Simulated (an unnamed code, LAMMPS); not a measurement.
# Site preference of a vacancy of Si in glassy CaAl2SiO6 (110 atoms)

Aim: make a vacancy of Si at several sites of glassy CaAl2SiO6 (110 atoms), relax each, and compare their energies.

Calculated with the unnamed code; Kohn-Sham DFT, PBE, PAW (set soft_2), plane waves.

### Step 1. Starting point

The cell holds 110 atoms: 22 Al, 11 Ca, 66 O and 11 Si. Cell: a = 10.972 Å, b = 10.972 Å, c = 10.972 Å, α = 90.0°, β = 90.0°, γ = 90.0°. 110 atoms (22 Al, 11 Ca, 66 O, 11 Si) placed at random at 2.9 g/cm³, melted at 4500 K for 20 ps at fixed volume with the Morse and Coulomb pair potential with partial charges (Pedone, Malavasi, Menziani, Cormack and Segre, J. Phys. Chem. B 110, 11780 (2006)). Quenched from 4500 K to 300 K at 10 K/ps and fixed volume, held 20 ps at zero pressure.

What the set-up can't give: The quench rate of 10 K/ps is many orders above laboratory rates, so the cell is likely richer in defects and strain than a real sample. The network of bonds at the start is that of the classical potential that made the cell, and needn't be the one that DFT or experiment would give. Only the Γ point is sampled, in a cell whose shortest periodic width is 11 Å.

### Step 2. Single point at the start

A single point comes first, to see the forces before anything moves.

input.yaml reads:

```yaml
crystal:
  lattice:
    - [10.97159, 0.0, 0.0]
    - [0.0, 10.97159, 0.0]
    - [0.0, 0.0, 10.97159]
  atoms:
    - { symbol: Al, position: [0.87022, 0.34175, 0.71248] }
    - { symbol: Al, position: [0.24888, 0.97124, 0.15342] }
    - { symbol: Al, position: [0.1103, 0.64385, 0.45646] }
    - { symbol: Al, position: [0.26766, 0.01355, 0.44217] }
    - { symbol: Al, position: [0.85164, 0.60948, 0.10061] }
    - { symbol: Al, position: [0.52539, 0.14642, 0.35134] }
    - { symbol: Al, position: [0.88079, 0.78011, 0.59094] }
    - { symbol: Al, position: [0.66065, 0.37036, 0.51655] }
    - { symbol: Al, position: [0.67565, 0.89049, 0.44902] }
    - { symbol: Al, position: [0.60183, 0.06319, 0.06916] }
    - { symbol: Al, position: [0.36878, 0.68083, 0.31381] }
    - { symbol: Al, position: [0.38414, 0.22744, 0.1524] }
    - { symbol: Al, position: [0.62136, 0.78276, 0.19099] }
    - { symbol: Al, position: [0.29466, 0.89128, 0.88] }
    - { symbol: Al, position: [0.17538, 0.14736, 0.96952] }
    - { symbol: Al, position: [0.79512, 0.10821, 0.30774] }
    - { symbol: Al, position: [0.9871, 0.31633, 0.09346] }
    - { symbol: Al, position: [0.96007, 0.01862, 0.07038] }
    - { symbol: Al, position: [0.40984, 0.1753, 0.58086] }
    - { symbol: Al, position: [0.98516, 0.47772, 0.8945] }
    - { symbol: Al, position: [0.4724, 0.66572, 0.79374] }
    - { symbol: Al, position: [0.44601, 0.48801, 0.62326] }
    - { symbol: Ca, position: [0.83385, 0.62262, 0.37029] }
    - { symbol: Ca, position: [0.70963, 0.10553, 0.59073] }
    - { symbol: Ca, position: [0.71825, 0.80374, 0.92634] }
    - { symbol: Ca, position: [0.85966, 0.0161, 0.79273] }
    - { symbol: Ca, position: [0.06934, 0.77081, 0.00297] }
    - { symbol: Ca, position: [0.02266, 0.88292, 0.31329] }
    - { symbol: Ca, position: [0.12353, 0.55855, 0.19545] }
    - { symbol: Ca, position: [0.17428, 0.30018, 0.68951] }
    - { symbol: Ca, position: [0.26666, 0.47304, 0.93799] }
    - { symbol: Ca, position: [0.15729, 0.9669, 0.6825] }
    - { symbol: Ca, position: [0.46372, 0.28511, 0.83189] }
    - { symbol: O, position: [0.31313, 0.88265, 0.03956] }
    - { symbol: O, position: [0.20726, 0.68357, 0.34619] }
    - { symbol: O, position: [0.04475, 0.27027, 0.49847] }
    - { symbol: O, position: [0.69749, 0.45751, 0.3937] }
    - { symbol: O, position: [0.00809, 0.35214, 0.7885] }
    - { symbol: O, position: [0.20378, 0.77746, 0.80383] }
    - { symbol: O, position: [0.01881, 0.49511, 0.40516] }
    - { symbol: O, position: [0.24701, 0.66485, 0.06513] }
    - { symbol: O, position: [0.77772, 0.22498, 0.80431] }
    - { symbol: O, position: [0.80102, 0.89868, 0.55142] }
    - { symbol: O, position: [0.7584, 0.26846, 0.26956] }
    - { symbol: O, position: [0.25034, 0.25503, 0.88678] }
    - { symbol: O, position: [0.72033, 0.16154, 0.02187] }
    - { symbol: O, position: [0.08152, 0.42656, 0.03874] }
    - { symbol: O, position: [0.65118, 0.95772, 0.80751] }
    - { symbol: O, position: [0.97145, 0.09813, 0.6513] }
    - { symbol: O, position: [0.4187, 0.4898, 0.4633] }
    - { symbol: O, position: [0.70599, 0.78302, 0.33887] }
    - { symbol: O, position: [0.65459, 0.03639, 0.36966] }
    - { symbol: O, position: [0.70723, 0.67403, 0.1064] }
    - { symbol: O, position: [0.09877, 0.02895, 0.46136] }
    - { symbol: O, position: [0.26991, 0.94366, 0.30036] }
    - { symbol: O, position: [0.09997, 0.57056, 0.82146] }
    - { symbol: O, position: [0.42041, 0.51874, 0.76975] }
    - { symbol: O, position: [0.88409, 0.11439, 0.43239] }
    - { symbol: O, position: [0.45635, 0.74491, 0.16952] }
    - { symbol: O, position: [0.4134, 0.08547, 0.44902] }
    - { symbol: O, position: [0.29675, 0.87876, 0.5457] }
    - { symbol: O, position: [0.42842, 0.70304, 0.64066] }
    - { symbol: O, position: [0.98198, 0.74333, 0.46264] }
    - { symbol: O, position: [0.15469, 0.62646, 0.59867] }
    - { symbol: O, position: [0.9629, 0.69049, 0.18604] }
    - { symbol: O, position: [0.46996, 0.55394, 0.01377] }
    - { symbol: O, position: [0.02315, 0.15805, 0.01516] }
    - { symbol: O, position: [0.61826, 0.47834, 0.63479] }
    - { symbol: O, position: [0.45301, 0.75191, 0.41326] }
    - { symbol: O, position: [0.26247, 0.1307, 0.11834] }
    - { symbol: O, position: [0.5543, 0.893, 0.55219] }
    - { symbol: O, position: [0.87162, 0.03151, 0.19197] }
    - { symbol: O, position: [0.83944, 0.49076, 0.20386] }
    - { symbol: O, position: [0.21278, 0.38473, 0.39089] }
    - { symbol: O, position: [0.40546, 0.93558, 0.7772] }
    - { symbol: O, position: [0.09281, 0.94808, 0.13215] }
    - { symbol: O, position: [0.35528, 0.53193, 0.25696] }
    - { symbol: O, position: [0.61558, 0.41514, 0.17018] }
    [... 26 atom lines left out ...]
    - { symbol: Si, position: [0.42993, 0.81599, 0.54571] }
    - { symbol: Si, position: [0.74596, 0.27566, 0.93848] }
    - { symbol: Si, position: [0.53609, 0.4349, 0.04354] }
    - { symbol: Si, position: [0.71275, 0.56632, 0.70069] }
    - { symbol: Si, position: [0.72792, 0.40527, 0.25239] }
    - { symbol: Si, position: [0.11614, 0.68414, 0.72842] }
kpoints:
  mp_grid: { grid: [1, 1, 1] }
hamiltonian:
  xc: pbe
scf:
  occupations: { method: gaussian, width: 0.05 }
output:
  forces: true
```

The run is started by

```console
$ dft run input.yaml --threads 4 --pin off --max-ram 8192MiB --backend cpu --events-out ev --progress --plain --runs-dir out
```

Numbers of over 12 decimals in the logs are rounded to 6 here.

What it wrote:

```text
Engine: dft, aarch64-unknown-linux-gnu
Pseudopotentials: kind: paw
Pseudopotential: Al, paw, valence charge 3, recommended cutoff 420 eV (normal), Al.paw
Pseudopotential: Ca, paw, valence charge 10, recommended cutoff 420 eV (normal), Ca.paw
Pseudopotential: O, paw, valence charge 6, recommended cutoff 420 eV (normal), O.paw
Pseudopotential: Si, paw, valence charge 4, recommended cutoff 420 eV (normal), Si.paw
[... 5 lines on functional and potentials left out ...]
Crystal: 110 atoms, lattice volume = 1320.714 Å³
Basis set: ecut = 420 eV, 25725 PW (Γ), exchange–correlation on 150×150×150 points (8 copies of the dense FFT grid, shifted against one another)
Bands: 418, of which v1, the nominal top of the filled ones, is band 308 counted from 1 (307 counted from 0)
Symmetry: 1 space group operations
Space group: P1 (ITA 1), of the structure as read, at distance tolerance 1.1e-4 Å
k-points: 1
[... 9 lines on functional and potentials left out ...]
Initial density: superposition of atomic densities (neutral atoms: chi_scale 0, normalization atom), corrected by the library's trained network
Initial wavefunctions: pseudopotential atomic-orbital guess
Functional: x = pbe(κ = 0.804, μ = 0.219515), c = pbe(β = 0.066725)
SCF iter   1: F=—  HF=-76399.716692 eV  |F-HF|=—  |Δ(HF+E_count)|=         —  Δρ=2.32e-3  dr2=7.38e-2  ethr=1.77e-3  ⟨swp⟩=6.0  Hψ=1856  notcnv=0  defer=94
preconditioner: auto → Resta (q_TF=auto, 2.403 Å⁻¹)  ε∞=3.5  [insulator: Δε(μ)=4.012 eV  Ē_g=15.668 eV  σ=0.050 eV  W_gap=1.00  n_scr=304 (ndim 8)  ℏωp=24.9 eV  f_vac=0.046  D(μ)=0.00/eV (n_scr^D=0)  ε∞_Penn≈3.5]
SCF iter   2: F=—  HF=-76399.720781 eV  |F-HF|=—  |Δ(HF+E_count)|=   4.09e-3  Δρ=1.24e-3  dr2=1.67e-2  ethr=1.20e-5  ⟨swp⟩=2.0  Hψ=777  notcnv=0  defer=94
SCF iter   3: F=—  HF=-76399.723894 eV  |F-HF|=—  |Δ(HF+E_count)|=   3.11e-3  Δρ=5.49e-4  dr2=4.94e-3  ethr=2.71e-6  ⟨swp⟩=2.0  Hψ=515  notcnv=0  defer=33
automatic band count: iteration 3 solves 357 bands in place of 418: the levels show a gap, and the empty bands left out lie too high to hold charge; the band table lists the bands solved (type scf.n_extra_bands for more)
SCF iter   4: F=—  HF=-76399.725303 eV  |F-HF|=—  |Δ(HF+E_count)|=   1.41e-3  Δρ=1.67e-4  dr2=4.09e-4  ethr=8.02e-7  ⟨swp⟩=2.0  Hψ=515  notcnv=0  defer=33
SCF iter   5: F=—  HF=-76399.725344 eV  |F-HF|=—  |Δ(HF+E_count)|=   4.11e-5  Δρ=8.94e-5  dr2=9.96e-5  ethr=6.64e-8  ⟨swp⟩=2.0  Hψ=600  notcnv=0  defer=33
SCF iter   6: F=—  HF=-76399.722687 eV  |F-HF|=—  |Δ(HF+E_count)|=   2.66e-3  Δρ=3.76e-5  dr2=1.76e-5  ethr=1.62e-8  ⟨swp⟩=2.0  Hψ=600  notcnv=0  defer=33
SCF iter   7: F=—  HF=-76399.722692 eV  |F-HF|=—  |Δ(HF+E_count)|=   4.98e-6  Δρ=1.22e-5  dr2=2.00e-6  ethr=2.86e-9  ⟨swp⟩=2.0  Hψ=517  notcnv=0  defer=33
SCF iter   8: F=—  HF=-76399.722693 eV  |F-HF|=—  |Δ(HF+E_count)|=   9.78e-7  Δρ=6.56e-6  dr2=5.77e-7  ethr=3.25e-10  ⟨swp⟩=2.0  Hψ=600  notcnv=0  defer=33
SCF iter   9: F=-76399.722693 eV  HF=-76399.722693 eV  |F-HF|=9.81e-9  |Δ(HF+E_count)|=   2.69e-7  Δρ=1.93e-6  dr2=5.32e-8  ethr=1.62e-11  ⟨swp⟩=2.0  Hψ=1226  notcnv=0
SCF 1 converged in 9 iterations: F = -76399.722693 eV  dr2 = 5.32e-8
  greatest PAW one-centre occupation: 0.995 electrons in one spin orbital (limit 2), on the Ca atom at site 22 (counted from 0), in its partial waves of l = 0
SCF converged after 9 iterations
Free energy (F): -76399.722693 eV
Harris-Foulkes:  -76399.722693 eV  (|F-HF|=9.81e-9)
Internal energy: -76399.722693 eV  (E = F + TS)
E sigma→0 (E₀):  -76399.722693 eV
Fermi energy:    7.237417 eV
--- Per-component energies (eV) ---
  E_band       = -2357.580812
  E_kinetic    = 15929.473142
  E_local      = -36113.417457  (includes V_loc(G=0)·N_el)
  E_nonlocal   = 4362.189706
  E_hartree    = 13036.859369
  E_xc         = -7954.449787
  E_vxc        = -9371.249024  (∫ρ·V_xc dr)
  E_paw        = -35854.720672  (= ΣΔE_a)
  E_vpaw       = -3238.449573  (= ΣTr[D̂ρ^β])
  E_aug_tail   = 0.167105  (compensation charges beyond the density's cutoff)
  E_ewald      = -29805.824098
  E_smearing   = -0.000000  (= −TS)
  E_closure    = -0.000000  (closes the sum)
  Σ components = -76399.722693   (vs F -76399.722693, Δ=0.00e0)
--- Forces (eV/Å), atoms counted from 1 ---
  atom   1  Al    -1.20351698    -2.17446344    -0.54285211
  atom   2  Al    -0.42310702     0.79225679    -0.61661206
  atom   3  Al    -2.08534349    -0.69014567    -0.52075999
  atom   4  Al    -0.20485414    -0.56282265     1.55290546
  atom   5  Al    -0.48991687     1.07842019     0.74142499
  atom   6  Al     0.13377070     0.29099605     0.20010835
  atom   7  Al     2.44698254    -3.61882355    -0.06831737
  atom   8  Al     0.88509864     0.71888955    -0.37348040
  atom   9  Al    -1.05522009    -0.59563526    -0.10061812
  atom  10  Al    -0.58225860    -0.27965699    -1.07916258
  atom  11  Al    -1.96486956    -0.79168955    -1.01177461
  atom  12  Al     0.24564375    -1.04048869     0.70655992
  atom  13  Al     1.57691511    -0.46891434     0.46672564
  atom  14  Al     1.86610099    -0.43996237     0.69036549
[...]
atom 109  Si     1.83675136     0.57459390     3.12500158
  atom 110  Si    -0.12108455    -0.56040563    -0.27854017
  max |Σ_I F_I| component: 1.17e-4 eV/Å
```

It took 16 s on 4 threads of Arm Neoverse V1, shared host; peak memory 1.8 GiB; 60 s of CPU time.

The column dr2 measures how far the density is from self-consistency, as an energy; F and HF (Harris–Foulkes) agree once it is small.

The r.m.s. force at the start is 1.3 eV/Å.

### Step 3. Relaxation

The atoms are relaxed in the fixed cell, aiming at the force tolerance of the input.

input.yaml reads:

```yaml
crystal:
  lattice:
    - [10.97159, 0.0, 0.0]
    - [0.0, 10.97159, 0.0]
    - [0.0, 0.0, 10.97159]
  atoms:
    [... the 110 atom lines of step 2 ...]
kpoints:
  mp_grid: { grid: [1, 1, 1] }
hamiltonian:
  xc: pbe
scf:
  occupations: { method: gaussian, width: 0.05 }
output:
  forces: true
relax:
  f_tol: 0.05
  max_steps: 120
```

What it wrote:

```text
[...]
Crystal: 110 atoms, lattice volume = 1320.714 Å³
Basis set: ecut = 420 eV, 25725 PW (Γ), exchange–correlation on 150×150×150 points (8 copies of the dense FFT grid, shifted against one another)
Bands: 418, of which v1, the nominal top of the filled ones, is band 308 counted from 1 (307 counted from 0)
Symmetry: 1 space group operations
[...]
k-points: 1
[...]
SCF iter   1: F=—  HF=-76399.716693 eV  |F-HF|=—  |Δ(HF+E_count)|=         —  Δρ=2.32e-3  dr2=7.38e-2  ethr=1.77e-3  ⟨swp⟩=6.0  Hψ=1856  notcnv=0  defer=94
[...]
SCF iter   5: F=—  HF=-76399.722667 eV  |F-HF|=—  |Δ(HF+E_count)|=   3.20e-5  Δρ=8.94e-5  dr2=9.95e-5  ethr=6.64e-8  ⟨swp⟩=2.0  Hψ=600  notcnv=0  defer=94
SCF iter   6: F=-76399.722685 eV  HF=-76399.722687 eV  |F-HF|=1.70e-6  |Δ(HF+E_count)|=   1.99e-5  Δρ=3.67e-5  dr2=1.72e-5  ethr=1.01e-8  ⟨swp⟩=4.0  Hψ=1161  notcnv=0
SCF 1 converged in 6 iterations: F = -76399.722685 eV  dr2 = 1.72e-5
[...]
relax step   1: F+E_penalty+E_count = -76399.72268530 eV  Δ(F+E_penalty+E_count) = +0.000e0 eV  max|allowed force component| = 5.519e0 eV/Å  Δτ_max = 0.0000 Å  (6 SCF iters, dr2 threshold 6.25e-5 eV, accepted)
[...]
relax step   2: F+E_penalty+E_count = -76404.69024731 eV  Δ(F+E_penalty+E_count) = -4.968e0 eV  max|allowed force component| = 3.315e0 eV/Å  Δτ_max = 0.1957 Å  (7 SCF iters, dr2 threshold 1.00e-4 eV, accepted)
[...]
relax step   3: F+E_penalty+E_count = -76407.54428867 eV  Δ(F+E_penalty+E_count) = -2.854e0 eV  max|allowed force component| = 1.043e0 eV/Å  Δτ_max = 0.2000 Å  (7 SCF iters, dr2 threshold 1.00e-4 eV, accepted)
relax step   4: F+E_penalty+E_count = -76407.95625286 eV  Δ(F+E_penalty+E_count) = -4.120e-1 eV  max|allowed force component| = 3.748e-1 eV/Å  Δτ_max = 0.2000 Å  (7 SCF iters, dr2 threshold 1.00e-4 eV, accepted)
relax step   5: F+E_penalty+E_count = -76407.93765855 eV  Δ(F+E_penalty+E_count) = +1.859e-2 eV  max|allowed force component| = 4.178e-1 eV/Å  Δτ_max = 0.2000 Å  (7 SCF iters, dr2 threshold 1.39e-5 eV, rejected (line search))
relax step   6: F+E_penalty+E_count = -76408.06411619 eV  Δ(F+E_penalty+E_count) = -1.079e-1 eV  max|allowed force component| = 1.143e-1 eV/Å  Δτ_max = 0.0976 Å  (9 SCF iters, accepted)
relax step   7: F+E_penalty+E_count = -76408.08347507 eV  Δ(F+E_penalty+E_count) = -1.936e-2 eV  max|allowed force component| = 1.103e-1 eV/Å  Δτ_max = 0.1000 Å  (9 SCF iters, accepted)
relax step   8: F+E_penalty+E_count = -76408.09119245 eV  Δ(F+E_penalty+E_count) = -7.717e-3 eV  max|allowed force component| = 8.814e-2 eV/Å  Δτ_max = 0.0289 Å  (8 SCF iters, accepted)
relax step   9: F+E_penalty+E_count = -76408.07426356 eV  Δ(F+E_penalty+E_count) = +1.693e-2 eV  max|allowed force component| = 3.489e-1 eV/Å  Δτ_max = 0.0579 Å  (7 SCF iters, dr2 threshold 4.96e-6 eV, rejected (line search))
[...]
relax step  10: F+E_penalty+E_count = -76408.09465199 eV  Δ(F+E_penalty+E_count) = -3.460e-3 eV  max|allowed force component| = 4.800e-2 eV/Å  Δτ_max = 0.0140 Å  (8 SCF iters, accepted)
SCF converged after 8 iterations
Free energy (F): -76408.094652 eV
[...]
Internal energy: -76408.094652 eV  (E = F + TS)
E sigma→0 (E₀):  -76408.094652 eV
Fermi energy:    7.324843 eV
[...]
Σ components = -76408.094652   (vs F -76408.094652, Δ=0.00e0)
--- Forces (eV/Å), atoms counted from 1 ---
  atom   1  Al     0.00991987     0.01578050     0.00324482
  atom   2  Al    -0.00705547     0.00193251    -0.01547741
  atom   3  Al    -0.00219893    -0.00850828     0.00473164
  atom   4  Al     0.00497406    -0.00710609    -0.01255824
[...]
atom 110  Si     0.00153707    -0.02842717     0.02161972
  max |Σ_I F_I| component: 1.75e-4 eV/Å
--- Relaxed structure (10 steps of the walk, 8 accepted, 0 SCFs on fresh bases) ---
  F+E_penalty+E_count = -76408.09465199 eV   max|allowed force component| = 4.800e-2 eV/Å
  atoms:
    - { symbol: Al, position: [0.856098, 0.345773, 0.719006] }
    - { symbol: Al, position: [0.250656, 0.972337, 0.149886] }
    - { symbol: Al, position: [0.103041, 0.635998, 0.462754] }
    - { symbol: Al, position: [0.273362, 0.010337, 0.455086] }
[...]
- { symbol: Si, position: [0.118541, 0.690746, 0.732584] }
```

Run time: 2.3 min. Hardware: 4 threads; peak memory 1.8 GiB.

The relaxation converged after 10 steps, 8.37 eV below its start, with a largest force component of 0.048 eV/Å.

### Step 4. Single point at the relaxed geometry

One more single point at the end of the walk gives the fuller output and checks the residual forces.

input.yaml reads:

```yaml
crystal:
  lattice:
    - [10.97159, 0.0, 0.0]
    - [0.0, 10.97159, 0.0]
    - [0.0, 0.0, 10.97159]
  atoms:
    - { symbol: Al, position: [0.8561, 0.34577, 0.71901] }
    - { symbol: Al, position: [0.25066, 0.97234, 0.14989] }
    - { symbol: Al, position: [0.10304, 0.636, 0.46275] }
    - { symbol: Al, position: [0.27336, 0.01034, 0.45509] }
    - { symbol: Al, position: [0.8482, 0.6165, 0.10725] }
    - { symbol: Al, position: [0.53459, 0.15154, 0.34836] }
    [... 98 atom lines left out ...]
    - { symbol: Si, position: [0.42834, 0.79673, 0.54529] }
    - { symbol: Si, position: [0.7408, 0.2784, 0.9525] }
    - { symbol: Si, position: [0.52911, 0.44002, 0.05196] }
    - { symbol: Si, position: [0.7106, 0.57587, 0.69696] }
    - { symbol: Si, position: [0.72555, 0.40102, 0.2553] }
    - { symbol: Si, position: [0.11854, 0.69075, 0.73258] }
kpoints:
  mp_grid: { grid: [1, 1, 1] }
hamiltonian:
  xc: pbe
scf:
  occupations: { method: gaussian, width: 0.05 }
output:
  forces: true
  stress: true
  populations: true
  dos:
    method: { smearing: { sigma: 0.08 } }
    de: 0.1
    projected: { site_lists: { Al: [Al], Ca: [Ca], O: [O], Si: [Si] } }
  eigenvalues: true
  write_density: true
  write_potential: true
  volumetric_format: npy
  elf: true
```

What it wrote:

```text
[...]
Crystal: 110 atoms, lattice volume = 1320.714 Å³
Basis set: ecut = 420 eV, 25725 PW (Γ), exchange–correlation on 150×150×150 points (8 copies of the dense FFT grid, shifted against one another)
Bands: 418, of which v1, the nominal top of the filled ones, is band 308 counted from 1 (307 counted from 0)
Symmetry: 1 space group operations
[...]
k-points: 1
[...]
SCF iter   1: F=—  HF=-76408.090717 eV  |F-HF|=—  |Δ(HF+E_count)|=         —  Δρ=2.17e-3  dr2=7.29e-2  ethr=1.77e-3  ⟨swp⟩=7.0  Hψ=1828  notcnv=0  defer=101
[...]
SCF iter   9: F=-76408.094641 eV  HF=-76408.094641 eV  |F-HF|=1.58e-8  |Δ(HF+E_count)|=   4.09e-8  Δρ=1.53e-6  dr2=3.29e-8  ethr=1.62e-11  ⟨swp⟩=18.0  Hψ=4003  notcnv=0
SCF 1 converged in 9 iterations: F = -76408.094641 eV  dr2 = 3.29e-8
[...]
SCF converged after 9 iterations
Free energy (F): -76408.094641 eV
[...]
Internal energy: -76408.094641 eV  (E = F + TS)
E sigma→0 (E₀):  -76408.094641 eV
Fermi energy:    7.324863 eV
[...]
--- Forces (eV/Å), atoms counted from 1 ---
  atom   1  Al     0.00855871     0.01540005     0.00214020
  atom   2  Al    -0.00773357     0.00040574    -0.01665093
  atom   3  Al    -0.00174812    -0.00829568     0.00512800
  atom   4  Al     0.00484325    -0.00830740    -0.01356656
  atom   5  Al     0.01064585     0.01573860    -0.00848164
  atom   6  Al    -0.00121420     0.00846755     0.00918941
  atom   7  Al    -0.01201294     0.00710002     0.01724431
  atom   8  Al     0.02984783    -0.01060155    -0.00954373
  atom   9  Al    -0.00021191    -0.00516615     0.00488502
  atom  10  Al    -0.00531060    -0.00136130    -0.01133766
  atom  11  Al    -0.00735754     0.01245697     0.00550661
  atom  12  Al    -0.00964833    -0.00951280    -0.01264492
  atom  13  Al     0.00621831    -0.01774176     0.00323199
  atom  14  Al     0.00667691    -0.00760443    -0.01775780
[...]
atom 109  Si     0.04773831    -0.02316100    -0.01741040
  atom 110  Si     0.00210263    -0.02934407     0.02357452
  max |Σ_I F_I| component: 3.11e-4 eV/Å
--- Stress (GPa, compression-positive) ---
        2.159288       0.589012       0.022466
        0.589013       1.943002       0.046968
        0.022459       0.046965       5.969760
  P = ⅓ Tr σ = 3.3573 GPa (33.573 kbar)
--- Band table (eV) ---
[...]
--- Löwdin populations: 110 sites ---
  site symbol       q [e]
     0     Al      1.7378
     1     Al      1.6953
     2     Al      1.7411
[...]
109     Si      2.3675
  spilling = 0.011944 (of n_electrons = 616.000000)
```

Run time: 29 s. Hardware: 4 threads; peak memory 1.8 GiB.

The run gave:

```yaml
free_energy: -76408.0946 eV
free_energy_per_atom: -694.6190 eV/atom
scf_cycles: 9
pressure: 3.357 GPa
r_m_s_force_component: 0.01341 eV/Å
longest_force: 0.0575 eV/Å
fermi_energy: 7.325 eV
spacing_of_highest_filled_and_lowest_empty_level: 3.936 eV
spilling_of_the_projection: 0.01194
```

[end of part 1 of 3]

[Logs are printed without paths, hosts, clocks, repeated set-up lines and the standing remarks that a program may print on its own settings, such as how far it seeks lower states.]

[Hosts, paths, dates, database ids (printed as entryN), source tags and the programs' standing remarks are cut or masked in the printed files.]
